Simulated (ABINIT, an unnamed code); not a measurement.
# How the form of the self-energy moves the gap of InP (F-43m), part 2 of 2

Aim: compare treatments of exchange, screening and correlation for the gap of InP (F-43m).

ABINIT 10.8.3.22 (patched build); PBE and many-body steps on it, plane waves. Known limits of the many-body steps: not at the basis limit; exchange with frozen shells missing; mesh may overstate the screening; no spin-orbit coupling; coarse k mesh.

So far. Step 5 (G0W0, Engel-Farid plasmon pole): Against G0W0 in ABINIT (4×4×4 mesh, 42 bands, screening to 114.3 eV, Godby-Needs plasmon pole), the gap moves by −0.057 eV. Step 6 (G0W0, Hybertsen-Louie plasmon pole): Against G0W0 in ABINIT (4×4×4 mesh, 42 bands, screening to 114.3 eV, Godby-Needs plasmon pole), the gap moves by +0.004 eV.

The database entry behind the starting cell differs from later determinations by our own check (0.1 to 0.3 % short, probably kX units), so it need not match the best structure at ambient conditions.

### Step 7. One-shot COHSEX

This step: one-shot COHSEX on PBE, plane waves, norm-conserving pseudopotentials.

run.abi reads:

```
acell 3*1.0 Angstrom
rprim 
  0.000000000000 2.930500000000 2.930500000000
  2.930500000000 -0.000000000000 2.930500000000
  2.930500000000 2.930500000000 0.000000000000
ntypat 2
znucl 49 15
natom 2
typat 1 2
xred 
  0.000000000000 0.000000000000 0.000000000000
  0.250000000000 0.250000000000 0.250000000000
pp_dirpath "pseudos"
pseudos "In.upf, P.upf"
ecut 31
ngkpt 4 4 4
nshiftk 1
shiftk 0 0 0
kptopt 1
chksymbreak 0
istwfk *1
occopt 1
irdwfk 1
optdriver 4
nband 42
gwcalctyp 7
ecutsigx 31
symsigma 1
nkptgw 1
kptgw 
  0.0000000000 0.0000000000 0.0000000000
bdgw 
  7 13
ecuteps 4.2
irdscr 1
indata_prefix "in"
outdata_prefix "out"
tmpdata_prefix "tmp"
```

Launch:

```sh
abinit run.abi > log
```

Numbers of over 12 decimals in the logs are rounded to 6 here.

Output:

```text
.Version 10.8.3.22 of ABINIT. v10.8.2 released Aug 2026.

 Symmetries : space group F-4 3 m (#216); Bravais cF (face-center cubic)
[... echo of the input left out ...]
== DATASET  1 ==================================================================
-   mpi_nproc: 1, omp_nthreads: -1 (-1 if OMP is not activated)

--- !DatasetInfo
iteration_state: {dtset: 1, }
dimensions: {natom: 2, nkpt: 8, mband: 42, nsppol: 1, nspinor: 1, nspden: 1, mpw: 2826, }
cutoff_energies: {ecut:  31.0, pawecutdg:  -1.0, }
[...]
11   8.562 -10.216  -6.368  -5.100   1.000   0.000 -11.468  -1.252   7.309
       12   8.562 -10.216  -6.368  -5.100   1.000   0.000 -11.468  -1.252   7.309
       13   8.562 -10.216  -6.368  -5.100   1.000   0.000 -11.468  -1.252   7.309

== END DATASET(S) ==============================================================
================================================================================

 -outvars: echo values of variables after computation  --------
           etotal      0.0000000000E+00
            nband          42
             nkpt           8
          spgroup         216
 [... the other variables as echoed above ...]

 Calculation completed.
```

This step gave:

* quasiparticle gap on the points computed: 1.327 eV
* starting gap on the mesh: 0.7094 eV
* k of the valence top: 0, 0, 0
* k of the conduction bottom: 0, 0, 0
* least direct quasiparticle gap on the computed points: 1.327 eV

Against G0W0 in ABINIT (4×4×4 mesh, 42 bands, screening to 114.3 eV, Godby-Needs plasmon pole), the gap moves by +0.306 eV.

### Step 8. One-shot Hartree-Fock

This step: one-shot Hartree-Fock on PBE, plane waves, norm-conserving pseudopotentials.

Edit run.abi of step 7 so:

```diff
@@ -24,4 +24,4 @@
 optdriver 4
-nband 42
-gwcalctyp 7
+nband 13
+gwcalctyp 5
 ecutsigx 31
@@ -33,4 +33,3 @@
   7 13
-ecuteps 4.2
-irdscr 1
+ixc_sigma 40
 indata_prefix "in"
```

Launch:

```sh
abinit run.abi > log
```

Output:

```text
.Version 10.8.3.22 of ABINIT. v10.8.2 released Aug 2026.

 Symmetries : space group F-4 3 m (#216); Bravais cF (face-center cubic)
[... echo of the input left out ...]
== DATASET  1 ==================================================================
-   mpi_nproc: 1, omp_nthreads: -1 (-1 if OMP is not activated)

--- !DatasetInfo
iteration_state: {dtset: 1, }
dimensions: {natom: 2, nkpt: 8, mband: 13, nsppol: 1, nspinor: 1, nspden: 1, mpw: 2826, }
cutoff_energies: {ecut:  31.0, pawecutdg:  -1.0, }
[...]
11   8.562 -10.216  -6.368   0.000   1.000   0.000  -6.368   3.848  12.410
       12   8.562 -10.216  -6.368   0.000   1.000   0.000  -6.368   3.848  12.410
       13   8.562 -10.216  -6.368   0.000   1.000   0.000  -6.368   3.848  12.410

== END DATASET(S) ==============================================================
================================================================================

 -outvars: echo values of variables after computation  --------
           etotal      0.0000000000E+00
            nband          13
             nkpt           8
          spgroup         216
 [... the other variables as echoed above ...]

 Calculation completed.
```

This step gave:

```
quasiparticle gap on the points computed              : 6.178 eV
starting gap on the mesh                              : 0.7094 eV
k of the valence top                                  : 0, 0, 0
k of the conduction bottom                            : 0, 0, 0
least direct quasiparticle gap on the computed points : 6.178 eV
```

Against G0W0 in ABINIT (4×4×4 mesh, 42 bands, screening to 114.3 eV, Godby-Needs plasmon pole), the gap moves by +5.157 eV.

### Step 9. Side by side

```tsv
run	mesh	bands	screening cutoff (eV)	DFT gap (eV)	gap on the mesh (eV)	direct (eV)	ε∞ used
G0W0, Godby-Needs plasmon pole	4×4×4	42	114.3	0.709	1.021	1.021	42.98
G0W0, Engel-Farid plasmon pole	4×4×4	42	114.3	0.709	0.964	0.964	42.98
G0W0, Hybertsen-Louie plasmon pole	4×4×4	42	114.3	0.709	1.025	1.025	42.98
one-shot COHSEX	4×4×4	42	114.3	0.709	1.327	1.327	42.98
one-shot Hartree-Fock	4×4×4	-	-	0.709	6.178	6.178	-
```

### Step 10. Outcome

| Property | Result |
| --- | --- |
| G0W0, Godby-Needs plasmon pole | 1.021 eV |
| G0W0, Engel-Farid plasmon pole | 0.964 eV |
| G0W0, Hybertsen-Louie plasmon pole | 1.025 eV |
| one-shot COHSEX | 1.327 eV |
| one-shot Hartree-Fock | 6.178 eV |
| known limits | not at the basis limit; exchange with frozen shells missing; mesh may overstate the screening; no spin-orbit coupling; coarse k mesh |

G0W0, Engel-Farid plasmon pole: −0.057 eV against G0W0, Godby-Needs plasmon pole. G0W0, Hybertsen-Louie plasmon pole: +0.004 eV against G0W0, Godby-Needs plasmon pole. One-shot COHSEX: +0.306 eV against G0W0, Godby-Needs plasmon pole. One-shot Hartree-Fock: +5.157 eV against G0W0, Godby-Needs plasmon pole. Bare exchange alone opens the gap to 6.18 eV; against G0W0, correlation takes back 5.16 eV. Static COHSEX lies above G0W0: it lacks the factor Z and overstates the Coulomb hole of the filled states. Bands and cutoff are finite, so the gap is not at the basis limit. The miss can reach some tenths of an eV and take either sign; the mesh is an error of its own. In the G0W0 runs levels were corrected at 1 k point alone, so a gap called «on the mesh» is the least over those, and an edge elsewhere would be missed. The 4×4×4 mesh is coarse for this cell, which bears on the long-range parts of exchange and screening. The norm-conserving file of at least one element keeps a d shell over frozen s and p shells of the same row. Exchange with those shells is missing from the self-energy, an error of 0.3 to 0.9 eV in cases checked, whose sign depends on which edge lies on those atoms. For the PBE start: The RPA ε∞ on this mesh reaches over 25; with a narrow direct gap a coarse mesh can overstate it, and the correction is then too small. The many-body steps are scalar-relativistic: spin-orbit coupling is not in them.

[Paths, hosts, dates, memory and timing lines, banners, echoed tables and standing remarks are left out of the program output.]

[Logs are printed without paths, hosts, clocks, repeated set-up lines and the standing remarks that a program may print on its own settings, such as how far it seeks lower states.]

[Runs of the session that timed out or met a known fault of the program may be left out.]

[Hosts, paths, dates, database ids (printed as entryN), source tags and the programs' standing remarks are cut or masked in the printed files.]

[G0W0 gaps are taken among the corrected bands and points alone; a level outside them can change the order at an edge.]

[Where the unnamed code stands beside ABINIT at settings called matched, ABINIT's density can come from a denser mesh and the files from another edition; pairs whose starting gaps differed by over 0.03 eV were left out, so agreement reads better than it is.]
